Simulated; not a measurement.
# CrPbO3: parallel and opposed starts

A self-consistent run ends on one state, which hangs on the start. Several orders of CrPbO3 are therefore started and their energies compared.

Main program and level: unnamed code; PBEsol with U = 3.5 eV on Cr d; plane-wave spin-polarised DFT, collinear, PAW, self-consistent single point; PAW set soft_1.

The experiments to compare with:

For PbCrO3, cubic perovskite (earlier literature sample), “Unraveling structural, electronic, and magnetic ambiguities in Pb1-deltaCrO3 with an insulating charge-transfer band structure” (2024, arxiv:2410.11649) quotes earlier work: moment (ordered Cr moment from earlier neutron diffraction) 2.2 μB [literature value quoted from earlier neutron diffraction; measurement temperature not …].

### Step 1. The structure

Symmetry: Pm-3m, No. 221, cubic system. Conventional cell: a = 4.011 Å, b = 4.011 Å, c = 4.011 Å, α = 90.00°, β = 90.00°, γ = 90.00°. Cr has 6 O at 2.01 Å nearest. Nearest to Pb lie 12 O at 2.84 Å. Nearest to O lie 2 Cr at 2.01 Å. Farther neighbours and most contacts between anions are not listed.

Structure file:

```cif
data_structure
_symmetry_space_group_name_H-M 'P 1'
_symmetry_Int_Tables_number 1
_cell_length_a 4.0112
_cell_length_b 4.0112
_cell_length_c 4.0112
_cell_angle_alpha 90.000
_cell_angle_beta 90.000
_cell_angle_gamma 90.000
_cell_volume 64.54
loop_
_atom_site_label
_atom_site_type_symbol
_atom_site_fract_x
_atom_site_fract_y
_atom_site_fract_z
_atom_site_occupancy
Cr1 Cr 0.00000 0.00000 0.00000 1
Pb2 Pb 0.50000 0.50000 0.50000 1
O3 O 0.00000 0.00000 0.50000 1
O4 O 0.00000 0.50000 0.00000 1
O5 O 0.50000 0.00000 0.00000 1
```

### Step 2. Run 1 (ferro +)

The density is converged from the given moments; the state reached depends on that start.

All moments start parallel, the simplest order.

input.yaml

```yaml
crystal:
  lattice:
    - [4.0112, 0.0, 0.0]
    - [0.0, 4.0112, 0.0]
    - [0.0, 0.0, 4.0112]
  atoms:
    - { symbol: Cr, position: [0.0, 0.0, 0.0], spin: 3.0 }
    - { symbol: Pb, position: [0.5, 0.5, 0.5] }
    - { symbol: O, position: [0.0, 0.0, 0.5] }
    - { symbol: O, position: [0.0, 0.5, 0.0] }
    - { symbol: O, position: [0.5, 0.0, 0.0] }
magnetization:
  spin_polarized: true
kpoints:
  mp_grid: { grid: [8, 8, 8] }
hamiltonian:
  xc: pbesol
  hubbard:
    sites: [{ species: Cr, l: d, u_eff: 3.5 }]
    projectors: ortho-atomic
  pseudopotentials: { kind: paw, paw: { folder: soft_1 }, xc_functional: pbe }
scf:
  occupations: { method: fermi_dirac, width: 0.05 }
checkpoint:
  write: ground.run
  compress: false
  write_wavefunctions: false
  write_every: 100000
```

Launch:

```bash
> dft run input.yaml --threads 4 --pin off --max-ram 8192MiB --backend cpu --events-out ev --progress --plain --runs-dir out
```

Numbers of over 12 decimals in the logs are rounded to 6 here.

Output:

```text
Engine: dft, x86_64-unknown-linux-gnu
Pseudopotentials: kind: paw
Pseudopotential: Cr, paw, valence charge 14, recommended cutoff 420 eV (normal), soft_1/Cr.paw
Pseudopotential: Pb, paw, valence charge 14, recommended cutoff 420 eV (normal), soft_1/Pb.paw
Pseudopotential: O, paw, valence charge 6, recommended cutoff 420 eV (normal), soft_1/O.paw
Functional definition: PBEsol
  exchange = pbesol_x
  correlation = pbesol_c
Crystal: 5 atoms, lattice volume = 64.539 Å³
Basis set: ecut = 420 eV, 1237 PW (Γ)
Bands: 30, of which v1, the nominal top of the filled ones, is band 23 counted from 1 (22 counted from 0)
Symmetry: 48 space group operations
Space group: Pm-3m (ITA 221), of the structure as read, at distance tolerance 4.0e-5 Å
Magnetic group: BNS 221.92 (UNI 1594), of the structure as read, at distance tolerance 4.0e-5 Å
k-points: 35 of 512
Non-local potential: Cr, projectors of the file, l = 0: 3, l = 1: 2, l = 2: 3, l = 3: 1
Non-local potential: Pb, projectors of the file, l = 0: 2, l = 1: 2, l = 2: 2, l = 3: 1
Non-local potential: O, projectors of the file, l = 0: 2, l = 1: 2, l = 2: 1
PAW form: soft (Blöchl's): semilocal exchange-correlation on the pseudo side does not see the compensation charge
PAW frozen core: Cr, regenerated for the run's functional, and the local potential with it (the file was generated under x = pbe(κ = 0.804, μ = 0.219515), c = pbe(β = 0.066725))
PAW frozen core: Pb, regenerated for the run's functional, and the local potential with it (the file was generated under x = pbe(κ = 0.804, μ = 0.219515), c = pbe(β = 0.066725))
PAW frozen core: O, regenerated for the run's functional, and the local potential with it (the file was generated under x = pbe(κ = 0.804, μ = 0.219515), c = pbe(β = 0.066725))
PAW one-centre angular grid: Cr, 590 points (default); XC on 64 Gauss nodes
PAW one-centre angular grid: Pb, 590 points (default); XC on 64 Gauss nodes
PAW one-centre angular grid: O, 110 points (default); XC on 64 Gauss nodes
Initial density: superposition of atomic densities (chi_scale 0.1, normalization cell, long waves kept (reshape's long-wave potential 0.00 eV rms))
Starting moments: Σ|m| = 3 μB on 1 of 5 sites
Initial wavefunctions: pseudopotential atomic-orbital guess
Functional: x = pbesol(κ = 0.804, μ = 0.123457), c = pbesol(β = 0.046)
iter 1 solved again at ethr=2.66e-3 eV; its pass at ethr=3.10e-3 eV (dr2=1.22e0 eV) is discarded
SCF iter   1: F=—  HF=-16784.701993 eV  |F-HF|=—  |Δ(HF+E_count)|=         —  Δρ=3.99e-2 (↑3.99e-2 ↓3.56e-2)  dr2=1.22e0  dr2_m=5.65e-1  M=2.000 μB ∫|m|=3.273 μB  β_m=0.30  ethr=2.66e-3  ⟨swp⟩=1.0  Hψ=10748  notcnv=0
preconditioner: auto → Kerker (q_TF=auto, 2.579 Å⁻¹)  [metal: Δε(μ)=0.024 eV  Ē_g=12.561 eV  σ=0.050 eV  W_gap=0.12  n_scr=18 (ndim 8)  ℏωp=28.5 eV  f_vac=0.000  D(μ)=3.80/eV (n_scr^D=32)]
spin=Collinear: Kerker preconditioning applied to the charge; magnetization (m = ρ↑ − ρ↓) channel mixes plain (no charge-response kernel on spin).
SCF iter   2: F=—  HF=-16785.111831 eV  |F-HF|=—  |Δ(HF+E_count)|=   4.10e-1  Δρ=2.80e-2 (↑2.80e-2 ↓2.54e-2)  dr2=5.42e-1  dr2_m=2.81e-1  M=2.002 μB ∫|m|=3.373 μB  β_m=0.30  ethr=2.65e-3  ⟨swp⟩=2.0  Hψ=2457  notcnv=0
SCF iter   3: F=—  HF=-16785.360136 eV  |F-HF|=—  |Δ(HF+E_count)|=   2.48e-1  Δρ=1.98e-2 (↑1.98e-2 ↓1.67e-2)  dr2=1.89e-1  dr2_m=1.54e-1  M=2.001 μB ∫|m|=3.379 μB  β_m=0.30  ethr=1.18e-3  ⟨swp⟩=2.0  Hψ=2864  notcnv=0  defer=32
SCF iter   4: F=—  HF=-16785.457354 eV  |F-HF|=—  |Δ(HF+E_count)|=   9.72e-2  Δρ=1.32e-2 (↑1.32e-2 ↓1.17e-2)  dr2=2.48e-2  dr2_m=8.51e-2  M=2.000 μB ∫|m|=3.375 μB  β_m=0.30  ethr=4.11e-4  ⟨swp⟩=2.9  Hψ=3618  notcnv=0  defer=94
SCF iter   5: F=—  HF=-16785.559509 eV  |F-HF|=—  |Δ(HF+E_count)|=   1.02e-1  Δρ=9.45e-3 (↑9.45e-3 ↓9.45e-3)  dr2=7.95e-3  dr2_m=5.02e-2  M=2.000 μB ∫|m|=3.360 μB  β_m=0.30  ethr=5.39e-5  ⟨swp⟩=2.3  Hψ=4117  notcnv=0  defer=99
SCF iter   6: F=—  HF=-16785.614185 eV  |F-HF|=—  |Δ(HF+E_count)|=   5.47e-2  Δρ=7.01e-3 (↑6.56e-3 ↓7.01e-3)  dr2=4.34e-3  dr2_m=2.62e-2  M=2.000 μB ∫|m|=3.389 μB  β_m=1.00  ethr=1.73e-5  ⟨swp⟩=2.0  Hψ=3522  notcnv=0  defer=99
SCF iter   7: F=—  HF=-16785.653905 eV  |F-HF|=—  |Δ(HF+E_count)|=   3.97e-2  Δρ=2.01e-3 (↑2.01e-3 ↓1.25e-3)  dr2=2.83e-3  dr2_m=7.69e-4  M=2.000 μB ∫|m|=3.400 μB  β_m=0.30  ethr=9.44e-6  ⟨swp⟩=2.0  Hψ=3895  notcnv=0  defer=99
SCF iter   8: F=—  HF=-16785.670515 eV  |F-HF|=—  |Δ(HF+E_count)|=   1.66e-2  Δρ=1.58e-3 (↑1.58e-3 ↓7.54e-4)  dr2=4.46e-4  dr2_m=7.03e-4  M=2.000 μB ∫|m|=3.403 μB  β_m=0.30  ethr=6.15e-6  ⟨swp⟩=2.1  Hψ=2893  notcnv=0  defer=99
Mixer restart at iter 8: flushing history
spin-set hold released at iteration 8 (site moments contracting): the magnetisation degrees of freedom join the quasi-Newton model from the next iteration; the mixer history was flushed
SCF iter   9: F=—  HF=-16785.680752 eV  |F-HF|=—  |Δ(HF+E_count)|=   1.02e-2  Δρ=1.54e-3 (↑1.54e-3 ↓6.50e-4)  dr2=2.39e-4  dr2_m=6.62e-4  M=2.000 μB ∫|m|=3.402 μB  β_m=0.64  ethr=9.69e-7  ⟨swp⟩=2.1  Hψ=3288  notcnv=0  defer=97
SCF iter  10: F=—  HF=-16785.696795 eV  |F-HF|=—  |Δ(HF+E_count)|=   1.60e-2  Δρ=1.29e-3 (↑1.29e-3 ↓2.35e-4)  dr2=6.61e-4  dr2_m=3.25e-4  M=2.000 μB ∫|m|=3.385 μB  β_m=0.73  ethr=5.20e-7  ⟨swp⟩=2.4  Hψ=3887  notcnv=0  defer=97
SCF iter  11: F=—  HF=-16785.697006 eV  |F-HF|=—  |Δ(HF+E_count)|=   2.10e-4  Δρ=7.03e-4 (↑7.03e-4 ↓5.49e-4)  dr2=7.70e-4  dr2_m=4.56e-5  M=2.000 μB ∫|m|=3.392 μB  β_m=0.67  ethr=5.20e-7  ⟨swp⟩=2.1  Hψ=3934  notcnv=0  defer=99
SCF iter  12: F=—  HF=-16785.696954 eV  |F-HF|=—  |Δ(HF+E_count)|=   5.18e-5  Δρ=1.51e-4 (↑1.19e-4 ↓1.51e-4)  dr2=1.23e-5  dr2_m=7.84e-6  M=2.000 μB ∫|m|=3.384 μB  β_m=0.82  ethr=5.20e-7  ⟨swp⟩=2.3  Hψ=3035  notcnv=0  defer=99
SCF iter  13: F=—  HF=-16785.696961 eV  |F-HF|=—  |Δ(HF+E_count)|=   6.71e-6  Δρ=7.68e-5 (↑7.68e-5 ↓6.17e-5)  dr2=1.35e-6  dr2_m=2.41e-6  M=2.000 μB ∫|m|=3.380 μB  β_m=0.90  ethr=2.66e-8  ⟨swp⟩=2.0  Hψ=3615  notcnv=0  defer=99
SCF iter  14: F=—  HF=-16785.696962 eV  |F-HF|=—  |Δ(HF+E_count)|=   9.21e-7  Δρ=4.68e-5 (↑4.68e-5 ↓4.31e-6)  dr2=1.23e-6  dr2_m=3.65e-7  M=2.000 μB ∫|m|=3.379 μB  β_m=0.95  ethr=2.93e-9  ⟨swp⟩=2.0  Hψ=3557  notcnv=0  defer=99
SCF iter  15: F=-16785.696962 eV  HF=-16785.696962 eV  |F-HF|=4.96e-8  |Δ(HF+E_count)|=   1.04e-8  Δρ=8.39e-6 (↑8.39e-6 ↓1.17e-6)  dr2=5.14e-8  dr2_m=9.84e-9  M=2.000 μB ∫|m|=3.379 μB  ethr=2.17e-10  ⟨swp⟩=1.1  Hψ=4717  notcnv=0
SCF 1 converged in 15 iterations: F = -16785.696962 eV  dr2 = 5.14e-8
  greatest PAW one-centre occupation: 1.001 electrons in one spin orbital (limit 2), on the Cr atom at site 0 (counted from 0), in its partial waves of l = 0
SCF converged after 15 iterations
Magnetization: 2.0003 μB (24.0001 up, 21.9999 down)
Absolute magnetization: 3.3614 μB (∫|ρ↑−ρ↓|, with the PAW one-centre terms)
Spin contamination: 0.4638 ħ² per cell (⟨S²⟩ above its minimum at these occupations)
Per-site moments (μB) at R_I (Å): [(2.213824, 0.827310), (-0.032134, 1.169993), (-0.202240, 0.827310), (-0.202240, 0.827310), (-0.202240, 0.827310)]
Free energy (F): -16785.696962 eV
Harris-Foulkes:  -16785.696962 eV  (|F-HF|=4.96e-8)
Internal energy: -16785.671383 eV  (E = F + TS)
E sigma→0 (E₀):  -16785.684172 eV
Entropy (-TS):   -0.025579 eV (-5.116 meV/atom)
Fermi energy:    9.568450 eV
--- Per-component energies (eV) ---
  E_band       = -278.400149
  E_kinetic    = 1081.270922
  E_local      = -3350.903625  (includes V_loc(G=0)·N_el)
  E_nonlocal   = 509.631784
  E_hartree    = 1347.255040
  E_xc         = -527.684576
  E_vxc        = -552.160847  (∫ρ·V_xc dr)
  E_hubbard    = 2.460150  (on-site DFT+U / exact-exchange correction)
  E_vhub       = -2.627024  (the Hubbard potential's part of the band-sum identity)
  E_paw        = -11897.798431  (= ΣΔE_a)
  E_vpaw       = -658.131970  (= ΣTr[D̂ρ^β])
  E_aug_tail   = 0.002583  (compensation charges beyond the density's cutoff)
  E_ewald      = -3950.233263
  E_core_change = 0.328034  (= ΣΔE_core)
  E_smearing   = -0.025579  (= −TS)
  E_closure    = -0.000000  (closes the sum)
  Σ components = -16785.696962   (vs F -16785.696962, Δ=0.00e0)
Occupation matrices written to <dir>
```

It took 3.7 s on 4 threads of Intel Xeon Platinum 8375C at 2.90GHz (Ice Lake), shared host; peak memory 0.48 GiB.

Site moment by atom:

| atom | site moment (μB) |
| --- | --- |
| Cr1 | 2.21 |
| Pb2 | -0.03 |
| O3 | -0.20 |
| O4 | -0.20 |
| O5 | -0.20 |

The run ends ferromagnetic, with moments up to 2.21 μB.

### Step 3. Run 2 (antiferro q=(1/2,1/2,1/2) +−)

Wavevectors q are in fractions of the reciprocal vectors of the first cell as typed.

Opposed moments come next; the k mesh has the same density, so that energies compare.

To compare like with like, the orbital state of the lowest run so far is carried over.

The cell is doubled to 10 atoms to hold this order.

input.yaml

```yaml
crystal:
  lattice:
    - [8.0224, 0.0, 0.0]
    - [4.0112, 4.0112, 0.0]
    - [4.0112, 0.0, 4.0112]
  atoms:
    - { symbol: Cr, position: [0.0, 0.0, 0.0], spin: 3.0 }
    - { symbol: Cr, position: [0.5, 0.0, 0.0], spin: -3.0 }
    - { symbol: Pb, position: [0.75, 0.5, 0.5] }
    - { symbol: Pb, position: [0.25, 0.5, 0.5] }
    - { symbol: O, position: [0.75, 0.0, 0.5] }
    - { symbol: O, position: [0.25, 0.0, 0.5] }
    - { symbol: O, position: [0.75, 0.5, 0.0] }
    - { symbol: O, position: [0.25, 0.5, 0.0] }
    - { symbol: O, position: [0.25, 0.0, 0.0] }
    - { symbol: O, position: [0.75, 0.0, 0.0] }
magnetization:
  spin_polarized: true
kpoints:
  mp_grid: { grid: [4, 8, 8] }
hamiltonian:
  xc: pbesol
  hubbard:
    occupation_matrices:
      a0_more:
        matrix:
          - [0.3719, 0.0, 0.0, 0.0, 0.0]
          - [0.0, 0.9053, 0.0, 0.0, 0.0]
          - [0.0, 0.0, 0.9053, 0.0, 0.0]
          - [0.0, 0.0, 0.0, 0.3719, 0.0]
          - [0.0, 0.0, 0.0, 0.0, 0.9053]
      a0_less:
        matrix:
          - [0.2593, 0.0, 0.0, 0.0, 0.0]
          - [0.0, 0.1115, 0.0, 0.0, 0.0]
          - [0.0, 0.0, 0.1115, 0.0, 0.0]
          - [0.0, 0.0, 0.0, 0.2593, 0.0]
          - [0.0, 0.0, 0.0, 0.0, 0.1115]
    sites:
      - { site: 0, l: d, u_eff: 3.5, starting_ns: [{ spin: up, occupation_matrix: a0_more }, { spin: down, occupation_matrix: a0_less }] }
      - { site: 1, l: d, u_eff: 3.5, starting_ns: [{ spin: up, occupation_matrix: a0_less }, { spin: down, occupation_matrix: a0_more }] }
    projectors: ortho-atomic
  pseudopotentials: { kind: paw, paw: { folder: soft_1 }, xc_functional: pbe }
scf:
  occupations: { method: fermi_dirac, width: 0.05 }
  lower_state_search: "off"
checkpoint:
  write: ground.run
  compress: false
  write_wavefunctions: false
  write_every: 100000
```

Output:

```text
[...]
Crystal: 10 atoms, lattice volume = 129.078 Å³
Basis set: ecut = 420 eV, 2565 PW (Γ)
Bands: 59, of which v1, the nominal top of the filled ones, is band 46 counted from 1 (45 counted from 0)
Symmetry: 48 space group operations
[...]
k-points: 19 of 256
[...]
Starting moments: Σ|m| = 6 μB on 2 of 10 sites
Starting magnetic order: antiferromagnet; a translation exchanges its spin sublattices: spin-degenerate at every k-point
[...]
SCF iter   1: F=—  HF=-33570.477520 eV  |F-HF|=—  |Δ(HF+E_count)|=         —  Δρ=4.02e-2 (↑4.02e-2 ↓4.02e-2)  dr2=3.50e0  dr2_m=1.07e0  M=0.000 μB ∫|m|=5.471 μB  β_m=0.30  ethr=3.10e-3  ⟨swp⟩=5.9  Hψ=3972  notcnv=0  defer=12
[...]
SCF iter  16: F=-33571.188381 eV  HF=-33571.188381 eV  |F-HF|=6.36e-9  |Δ(HF+E_count)|=   4.37e-7  Δρ=1.39e-6 (↑1.39e-6 ↓1.39e-6)  dr2=8.47e-9  dr2_m=1.37e-10  M=0.000 μB ∫|m|=5.633 μB  ethr=8.31e-11  ⟨swp⟩=1.0  Hψ=3199  notcnv=0
SCF 1 converged in 16 iterations: F = -33571.188381 eV  dr2 = 8.47e-9
[...]
SCF converged after 16 iterations
an eigenvalue changed by more than its tolerance at an iteration that met the thresholds in force, so the SCF went on 2 times, its first undamped step at iteration 14: the last check found none over its tolerance
Magnetization: 0.0000 μB (46.0000 up, 46.0000 down)
Absolute magnetization: 5.6354 μB (∫|ρ↑−ρ↓|, with the PAW one-centre terms)
[...]
Per-site moments (μB) at R_I (Å): [(2.207316, 0.827310), (-2.207316, 0.827310), (3.8375477545179144e-16, 1.169993), (-4.2022425853580836e-16, 1.169993), (7.574460828152539e-18, 0.827310), (-3.474314761576009e-18, 0.827310), (-9.407339435256007e-17, 0.827310), (7.804115770791963e-17, 0.827310), (3.5792001098819795e-17, 0.827310), (1.0726447902554575e-16, 0.827310)]
Free energy (F): -33571.188381 eV
[...]
Internal energy: -33571.122469 eV  (E = F + TS)
E sigma→0 (E₀):  -33571.155425 eV
Entropy (-TS):   -0.065913 eV (-6.591 meV/atom)
Fermi energy:    9.444995 eV
[...]
--- Specified on-site occupations, and those of the state reported ---
  electrons in the specified blocks: 8.6256 specified, 8.6562 found
  site 0 (l=d) ↓: largest change of an orbital's occupation 0.0125; electrons 0.8531 specified, 0.8757 found; spectral distance 0.0240
  site 1 (l=d) ↑: largest change of an orbital's occupation 0.0125; electrons 0.8531 specified, 0.8757 found; spectral distance 0.0240
[...]
Occupation matrices written to <dir>
```

The job ended after 3.8 s (4 threads; peak memory 0.74 GiB).

Site moment by atom:

| atom | site moment (μB) |
| --- | --- |
| Cr1 | 2.21 |
| Cr2 | -2.21 |
| Pb3 | 0.00 |
| Pb4 | 0.00 |
| O5 | 0.00 |
| O6 | 0.00 |
| O7 | 0.00 |
| O8 | 0.00 |
| O9 | 0.00 |
| O10 | 0.00 |

The run ends antiferromagnetic, with moments up to 2.21 μB, 20.6 meV an atom above the first run in free energy.

### Step 4. Start 3: antiferro q=(0,0,1/2) +−

A self-consistent run from these starting moments shows which magnetic state they lead to.

The shells start from the occupation matrices of the lowest run so far, in the hope that the orders share one orbital state.

This order needs a doubled cell of 10 atoms.

This run holds the same structure in another cell (a 8.022 → 4.011 Å, b 5.673 → 4.011 Å, c 5.673 → 8.022 Å, α 60.0 → 90.0°, β 45.0 → 90.0°, γ 45.0 → 90.0°).

input.yaml, the sections that differ from step 3:

```yaml
crystal:
  lattice:
    - [4.0112, 0.0, 0.0]
    - [0.0, 4.0112, 0.0]
    - [0.0, 0.0, 8.0224]
  atoms:
    - { symbol: Cr, position: [0.0, 0.0, 0.0], spin: 3.0 }
    - { symbol: Cr, position: [0.0, 0.0, 0.5], spin: -3.0 }
    - { symbol: Pb, position: [0.5, 0.5, 0.25] }
    - { symbol: Pb, position: [0.5, 0.5, 0.75] }
    - { symbol: O, position: [0.0, 0.0, 0.25] }
    - { symbol: O, position: [0.0, 0.0, 0.75] }
    - { symbol: O, position: [0.0, 0.5, 0.0] }
    - { symbol: O, position: [0.0, 0.5, 0.5] }
    - { symbol: O, position: [0.5, 0.0, 0.0] }
    - { symbol: O, position: [0.5, 0.0, 0.5] }
kpoints:
  mp_grid: { grid: [8, 8, 4] }
# magnetization, hamiltonian, scf, checkpoint: as in step 3
```

Output:

```text
[...]
Crystal: 10 atoms, lattice volume = 129.078 Å³
Basis set: ecut = 420 eV, 2475 PW (Γ)
Bands: 59, of which v1, the nominal top of the filled ones, is band 46 counted from 1 (45 counted from 0)
Symmetry: 16 space group operations
[...]
k-points: 45 of 256
[...]
Starting moments: Σ|m| = 6 μB on 2 of 10 sites
[...]
Free energy (F): -33571.241350 eV
[...]
Internal energy: -33571.179477 eV  (E = F + TS)
E sigma→0 (E₀):  -33571.210414 eV
Entropy (-TS):   -0.061873 eV (-6.187 meV/atom)
Fermi energy:    9.536460 eV
[...]
--- Specified on-site occupations, and those of the state reported ---
  electrons in the specified blocks: 8.6256 specified, 8.6389 found
[...]
Occupation matrices written to <dir>
[key lines of the parts left out:]
SCF converged after 16 iterations
Magnetization: 0.0000 μB (46.0000 up, 46.0000 down)
```

The job ended after 6 s (4 threads; peak memory 0.9 GiB).

[end of part 1 of 2]

[Logs and program files are shortened in this print: banners, set-up blocks, solver, clock and traceback lines can be left out without a mark of their own.]

[Logs are printed without paths, hosts, clocks, repeated set-up lines and the standing remarks that a program may print on its own settings, such as how far it seeks lower states.]

[Hosts, paths, dates, database ids (printed as entryN), source tags and the programs' standing remarks are cut or masked in the printed files.]

[Where a cell is said to come from a database of computed structures, the database is the Materials Project.]
